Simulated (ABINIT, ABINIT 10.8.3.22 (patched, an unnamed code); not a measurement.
## CaO (Fm-3m): G0W0 on several meshes in ABINIT

How does the mesh move the gap of CaO (Fm-3m)?

Main program and level: ABINIT 10.8.3.22 (patched build); PBE and many-body steps on it, plane waves.

## Step 1: The starting structure

Symmetry: Fm-3m, No. 225, cubic system. Conventional cell: a = 4.807 Å, b = 4.807 Å, c = 4.807 Å, α = 90.00°, β = 90.00°, γ = 90.00°. Nearest to Ca lie 6 O at 2.40 Å. Nearest to O lie 6 Ca at 2.40 Å. Farther neighbours and most contacts between anions are not listed.

The cell and positions are those that the Materials Project relaxed with its own functionals (PBE, PBE+U or r2SCAN), kept fixed.

## Step 2: Empty states on the mesh, 4×4×4 mesh, 98 bands

This step: ABINIT 10.8.3.22 (patched build); DFT, PBE, plane waves, norm-conserving pseudopotentials.

The sums over transitions need many empty states on a uniform mesh; this step solves for them.

run.abi

```
acell 3*1.0 Angstrom
rprim 
  -0.000000000000 2.403555696000 2.403555696000
  2.403555696000 -0.000000000000 2.403555696000
  2.403555696000 2.403555696000 -0.000000000000
ntypat 2
znucl 20 8
natom 2
typat 1 2
xred 
  0.000000000000 0.000000000000 0.000000000000
  0.500000000000 0.500000000000 0.500000000000
pp_dirpath "pseudos"
pseudos "Ca.upf, O.upf"
ecut 36
ngkpt 4 4 4
nshiftk 1
shiftk 0 0 0
kptopt 1
chksymbreak 0
iscf -2
irdden 1
istwfk *1
nband 98
nbdbuf 8
tolwfr 1e-09
nstep 60
prtvol 0
indata_prefix "in"
outdata_prefix "out"
tmpdata_prefix "tmp"
```

The run is started by

```bash
abinit run.abi > log
```

Numbers of over 12 decimals in the logs are rounded to 6 here.

Log:

```text
.Version 10.8.3.22 of ABINIT. v10.8.2 released Aug 2026.

 Symmetries : space group Fm -3 m (#225); Bravais cF (face-center cubic)
[... echo of the input left out ...]
== DATASET  1 ==================================================================
-   mpi_nproc: 1, omp_nthreads: -1 (-1 if OMP is not activated)

--- !DatasetInfo
iteration_state: {dtset: 1, }
dimensions: {natom: 2, nkpt: 8, mband: 98, nsppol: 1, nspinor: 1, nspden: 1, mpw: 1964, }
cutoff_energies: {ecut:  36.0, pawecutdg:  -1.0, }
[...]
4.18821    4.18821    4.18821    4.27005    4.27005    4.28286    4.33639    4.33639
   4.33639    4.36491    4.36491    4.36491    4.44859    4.44901    4.44945    4.44994
   4.45043    4.45562
 prteigrs : prtvol=0 or 1, do not print more k-points.

== END DATASET(S) ==============================================================
================================================================================

 -outvars: echo values of variables after computation  --------
            nband          98
             nkpt           8
          spgroup         225
 [... the other variables as echoed above ...]

 Calculation completed.
```

It took 37 s on 1 MPI rank of Arm Neoverse V1, shared host; peak memory 0.08 GiB.

Numbers from this step:

- gap: 3.662 eV
- k of the valence top: 0, 0, 0
- k of the conduction bottom: 0.5, 0.5, 0
- least direct gap: 4.035 eV
- k points computed: 8
- lowest point of the top converged band, above the valence top: 104.9960 eV

On this mesh the gap is 3.662 eV.

The density comes from a self-consistent run that is not shown.

## Step 3: Screening, 4×4×4 mesh, 41 bands, screening to 141.5 eV

The RPA dielectric matrix is built and inverted for each q.

This step: RPA screening on PBE, plane waves, norm-conserving pseudopotentials.

Edit run.abi of step 2 so:

```diff
@@ -20,10 +20,11 @@
 chksymbreak 0
-iscf -2
-irdden 1
 istwfk *1
-nband 98
-nbdbuf 8
-tolwfr 1e-09
-nstep 60
-prtvol 0
+occopt 1
+irdwfk 1
+optdriver 3
+nband 41
+ecuteps 5.2
+inclvkb 2
+awtr 1
+symchi 1
 indata_prefix "in"
```

The run is started by

```bash
abinit run.abi > log
```

Log:

```text
.Version 10.8.3.22 of ABINIT. v10.8.2 released Aug 2026.

 Symmetries : space group Fm -3 m (#225); Bravais cF (face-center cubic)
[... echo of the input left out ...]
== DATASET  1 ==================================================================
-   mpi_nproc: 1, omp_nthreads: -1 (-1 if OMP is not activated)

--- !DatasetInfo
iteration_state: {dtset: 1, }
dimensions: {natom: 2, nkpt: 8, mband: 41, nsppol: 1, nspinor: 1, nspden: 1, mpw: 1964, }
cutoff_energies: {ecut:  36.0, pawecutdg:  -1.0, }
electrons: {nelect:   1.60000000E+01, charge:   0.00000000E+00, occopt:   1.00000000E+00, tsmear:   1.00000000E-02, }

 SCREENING: Calculation of the susceptibility and dielectric matrices

 Based on a program developped by R.W. Godby, V. Olevano, G. Onida, and L. Reining.
 Incorporated in ABINIT by V. Olevano, G.-M. Rignanese, and M. Torrent.
.Using double precision arithmetic ; gwpc =  8

[... cell and pseudopotentials left out ...]
--------------------------------------------------------------------------------

 ==== K-mesh for the wavefunctions ====
 Number of points in the irreducible wedge :     8
[... list of points left out ...]
 Together with 48 symmetry operations and time-reversal symmetry
 yields    64 points in the full Brillouin Zone.

 ==== Q-mesh for the screening function ====
 Number of points in the irreducible wedge :     8
[... list of points left out ...]
 Together with 48 symmetry operations and time-reversal symmetry
 yields    64 points in the full Brillouin Zone.

 setmesh: FFT mesh size selected  =    24x   24x   24
          total number of points  =        13824

 vcoul_init : cutoff-mode = AUXILIARY_FUNCTION
 q-points for optical limit:   1
     1)      0.000010    0.000020    0.000030

- screening: taking advantage of time-reversal symmetry
- Maximum band index for partially occupied states nbvw = 8
- Remaining bands to be divided among processors   nbcw = 33
- Number of bands treated by each node ~33

 Number of electrons calculated from density =   16.0000; Expected =   16.0000
 average of density, n =  0.085375
 r_s =    1.4088
 omega_plasma =   28.1852 [eV]

 calculating chi0 at frequencies [eV] :
  1    0.000000E+00    0.000000E+00
  2    0.000000E+00    2.818519E+01

--------------------------------------------------------------------------------
  q-point number  1        q = ( 0.000000, 0.000000, 0.000000) [r.l.u.]
--------------------------------------------------------------------------------
[... chi0 elements left out ...]
 For q-point:  0.000010 0.000020 0.000030
  dielectric constant =   3.6766
  dielectric constant without local fields =   4.0276

  Average fulfillment of the sum rule on Im[epsilon] for q-point    1 :     47.75  [%]
[... wings left out ...]
  q-point number  2        q = ( 0.250000, 0.000000, 0.000000) [r.l.u.]
--------------------------------------------------------------------------------
[... chi0 elements left out ...]
  Average fulfillment of the sum rule on Im[epsilon] for q-point    2 :     66.02  [%]

 [... 6 further q-points ...]
```

Elapsed: 12 s, on 1 MPI rank; peak memory 0.14 GiB.

Numbers from this step:

```
ε∞ with local fields, on this mesh, along the program's q direction : 3.677
the same without local fields                                       : 4.028
plasma frequency                                                    : 28.19 eV
plane waves in the screening matrix                                 : 113
```

Local fields lower ε∞ by 9 %. On a Γ-centred mesh this coarse the value itself is usually too large, while a short band sum pulls it down.

## Step 4: 4×4×4

The self-energy is evaluated for the states that the input lists, and the levels follow from it, in one-shot runs by the linearised quasiparticle equation.

This step: G0W0 on PBE, plane waves, norm-conserving pseudopotentials.

Edit run.abi of step 3 so:

```diff
@@ -23,8 +23,17 @@
 irdwfk 1
-optdriver 3
+optdriver 4
 nband 41
+gwcalctyp 0
+ecutsigx 36
+symsigma 1
+nkptgw 2
+kptgw 
+  0.0000000000 0.0000000000 0.0000000000
+  0.5000000000 0.5000000000 0.0000000000
+bdgw 
+  6 12
+  7 10
 ecuteps 5.2
-inclvkb 2
-awtr 1
-symchi 1
+irdscr 1
+ppmodel 1
 indata_prefix "in"
```

The run is started by

```bash
abinit run.abi > log
```

Log:

```text
.Version 10.8.3.22 of ABINIT. v10.8.2 released Aug 2026.

 Symmetries : space group Fm -3 m (#225); Bravais cF (face-center cubic)
[... echo of the input left out ...]
== DATASET  1 ==================================================================
-   mpi_nproc: 1, omp_nthreads: -1 (-1 if OMP is not activated)

--- !DatasetInfo
iteration_state: {dtset: 1, }
dimensions: {natom: 2, nkpt: 8, mband: 41, nsppol: 1, nspinor: 1, nspden: 1, mpw: 1964, }
cutoff_energies: {ecut:  36.0, pawecutdg:  -1.0, }
electrons: {nelect:   1.60000000E+01, charge:   0.00000000E+00, occopt:   1.00000000E+00, tsmear:   1.00000000E-02, }

 SIGMA: Calculation of the GW corrections

 Based on a program developped by R.W. Godby, V. Olevano, G. Onida, and L. Reining.
 Incorporated in ABINIT by V. Olevano, G.-M. Rignanese, and M. Torrent.
.Using double precision arithmetic ; gwpc =  8

[... cell and pseudopotentials left out ...]
--------------------------------------------------------------------------------

 ==== K-mesh for the wavefunctions ====
 Number of points in the irreducible wedge :     8
[... list of points left out ...]
 Together with 48 symmetry operations and time-reversal symmetry
 yields    64 points in the full Brillouin Zone.

 ==== Q-mesh for screening function ====
 Number of points in the irreducible wedge :     8
[... list of points left out ...]
 Together with 48 symmetry operations and time-reversal symmetry
 yields    64 points in the full Brillouin Zone.

 vcoul_init : cutoff-mode = AUXILIARY_FUNCTION
 q-points for optical limit:   1
     1)      0.000010    0.000020    0.000030
 setmesh: FFT mesh size selected  =    36x   36x   36
          total number of points  =        46656

 Number of electrons calculated from density =   16.0000; Expected =   16.0000
 average of density, n =  0.085375
 r_s =    1.4088
 omega_plasma =   28.1852 [eV]

 === KS Band Gaps ===
  >>>> For spin  1
   Minimum direct gap =   4.0354 [eV], located at k-point      :   0.5000  0.5000  0.0000
   Fundamental gap    =   3.6617 [eV], Top of valence bands at :   0.0000  0.0000  0.0000
                                       Bottom of conduction at :   0.5000  0.5000  0.0000
 SIGMA fundamental parameters:
 PLASMON POLE MODEL  1
 number of plane-waves for SigmaX                 1917
 number of plane-waves for SigmaC and W            113
 number of plane-waves for wavefunctions          1917
 number of bands                                    41
 number of independent spin polarizations            1
 number of spinorial components                      1
 number of k-points in IBZ                           8
 number of q-points in IBZ                           8
 number of symmetry operations                      48
 number of k-points in BZ                           64
 number of q-points in BZ                           64
 number of frequencies for dSigma/dE                 9
 frequency step for dSigma/dE [eV]                0.25
 number of omega for Sigma on real axis              0
 max omega for Sigma on real axis  [eV]           0.00
 zcut for avoiding poles [eV]                     0.10

 EPSILON^-1 parameters (SCR file):
 dimension of the eps^-1 matrix on file            113
 dimension of the eps^-1 matrix used               113
 number of plane-waves for wavefunctions          1917
 number of bands                                    41
 number of q-points in IBZ                           8
 number of frequencies                               2
 number of real frequencies                          1
 number of imag frequencies                          1

 matrix elements of self-energy operator (all in [eV])

 Perturbative Calculation

--- !SelfEnergy_ee
iteration_state: {dtset: 1, }
kpoint     : [   0.000,    0.000,    0.000, ]
spin       : 1
KS_gap     :    4.745
QP_gap     :    6.045
Delta_QP_KS:    1.300
data: !SigmaeeData |
     Band     E0 <VxcDFT>   SigX SigC(E0)      Z dSigC/dE  Sig(E)    E-E0       E
        6   5.095 -19.399 -24.614   4.570   0.789  -0.268 -19.908  -0.510   4.585
        7   5.095 -19.399 -24.614   4.570   0.789  -0.268 -19.908  -0.510   4.585
        8   5.095 -19.399 -24.614   4.570   0.789  -0.268 -19.908  -0.510   4.585
        9   9.840 -10.909  -6.359  -3.617   0.847  -0.181 -10.119   0.791  10.631
       10  11.332 -13.905  -6.986  -4.162   0.844  -0.184 -11.577   2.328  13.660
       11  11.332 -13.905  -6.986  -4.162   0.844  -0.184 -11.577   2.328  13.660
       12  11.332 -13.905  -6.986  -4.162   0.844  -0.184 -11.577   2.328  13.660

--- !SelfEnergy_ee
iteration_state: {dtset: 1, }
kpoint     : [   0.500,    0.500,    0.000, ]
spin       : 1
KS_gap     :    4.035
QP_gap     :    6.218
Delta_QP_KS:    2.183
data: !SigmaeeData |
     Band     E0 <VxcDFT>   SigX SigC(E0)      Z dSigC/dE  Sig(E)    E-E0       E
        7   4.721 -18.930 -24.281   4.544   0.790  -0.266 -19.567  -0.637   4.084
        8   4.721 -18.930 -24.281   4.544   0.790  -0.266 -19.567  -0.637   4.084
        9   8.757 -11.435  -5.853  -3.767   0.852  -0.174  -9.889   1.546  10.303
       10  13.145 -16.134  -8.827  -4.153   0.834  -0.199 -13.503   2.631  15.776

== END DATASET(S) ==============================================================
================================================================================

 -outvars: echo values of variables after computation  --------
           etotal      0.0000000000E+00
            nband          41
             nkpt           8
          spgroup         225
 [... the other variables as echoed above ...]

 Calculation completed.
```

Run time: 5.8 s. Hardware: 1 MPI rank; peak memory 0.15 GiB.

Numbers from this step:

- G0W0 gap on the points computed: 5.718 eV
- starting gap on the mesh: 3.662 eV
- k of the valence top: 0, 0, 0
- k of the conduction bottom: 0.5, 0.5, 0
- Z at the valence top: 0.789
- Z at the conduction bottom: 0.852
- least direct G0W0 gap on the computed points: 6.046 eV

The gap on the mesh goes from 3.66 eV to 5.72 eV, a correction of +2.06 eV.

## Step 5: Empty states on the mesh, 6×6×6 mesh, 45 bands

This step: DFT, PBE, plane waves, norm-conserving pseudopotentials.

Edit run.abi of step 4 so:

```diff
@@ -15,3 +15,3 @@
 ecut 36
-ngkpt 4 4 4
+ngkpt 6 6 6
 nshiftk 1
@@ -20,20 +20,10 @@
 chksymbreak 0
+iscf -2
+irdden 1
 istwfk *1
-occopt 1
-irdwfk 1
-optdriver 4
-nband 41
-gwcalctyp 0
-ecutsigx 36
-symsigma 1
-nkptgw 2
-kptgw 
-  0.0000000000 0.0000000000 0.0000000000
-  0.5000000000 0.5000000000 0.0000000000
-bdgw 
-  6 12
-  7 10
-ecuteps 5.2
-irdscr 1
-ppmodel 1
+nband 45
+nbdbuf 4
+tolwfr 1e-09
+nstep 60
+prtvol 0
 indata_prefix "in"
```

The run is started by

```bash
abinit run.abi > log
```

Log:

```text
.Version 10.8.3.22 of ABINIT. v10.8.2 released Aug 2026.

 Symmetries : space group Fm -3 m (#225); Bravais cF (face-center cubic)
[... echo of the input left out ...]
== DATASET  1 ==================================================================
-   mpi_nproc: 1, omp_nthreads: -1 (-1 if OMP is not activated)

--- !DatasetInfo
iteration_state: {dtset: 1, }
dimensions: {natom: 2, nkpt: 16, mband: 45, nsppol: 1, nspinor: 1, nspden: 1, mpw: 1964, }
cutoff_energies: {ecut:  36.0, pawecutdg:  -1.0, }
[...]
1.21584    1.21584    1.53721    1.70455    1.70455    1.70455    1.85025    1.85025
   1.95063    1.95063    1.95063    1.99996    2.30554    2.30554    2.30554    2.33112
   2.41726    2.41726    2.41747    2.42411    2.42411
 prteigrs : prtvol=0 or 1, do not print more k-points.

== END DATASET(S) ==============================================================
================================================================================

 -outvars: echo values of variables after computation  --------
            nband          45
             nkpt          16
          spgroup         225
 [... the other variables as echoed above ...]

 Calculation completed.
```

Run time: 26 s. Hardware: 1 MPI rank; peak memory 0.08 GiB.

Numbers from this step:

```
gap                                                           : 3.662 eV
k of the valence top                                          : 0, 0, 0
k of the conduction bottom                                    : 0.5, 0.5, 0
least direct gap                                              : 4.035 eV
k points computed                                             : 16
lowest point of the top converged band, above the valence top : 54.8173 eV
```

On this mesh the gap is 3.662 eV.

(Continued in part 2 of 2.)

[Paths, hosts, dates, memory and timing lines, banners, echoed tables and standing remarks are left out of the program output.]

[Logs are printed without paths, hosts, clocks, repeated set-up lines and the standing remarks that a program may print on its own settings, such as how far it seeks lower states.]

[Runs of the session that timed out or met a known fault of the program may be left out.]

[Hosts, paths, dates, database ids (printed as entryN), source tags and the programs' standing remarks are cut or masked in the printed files.]

[G0W0 gaps are taken among the corrected bands and points alone; a level outside them can change the order at an edge.]

[Where the unnamed code stands beside ABINIT at settings called matched, ABINIT's density can come from a denser mesh and the files from another edition; pairs whose starting gaps differed by over 0.03 eV were left out, so agreement reads better than it is.]
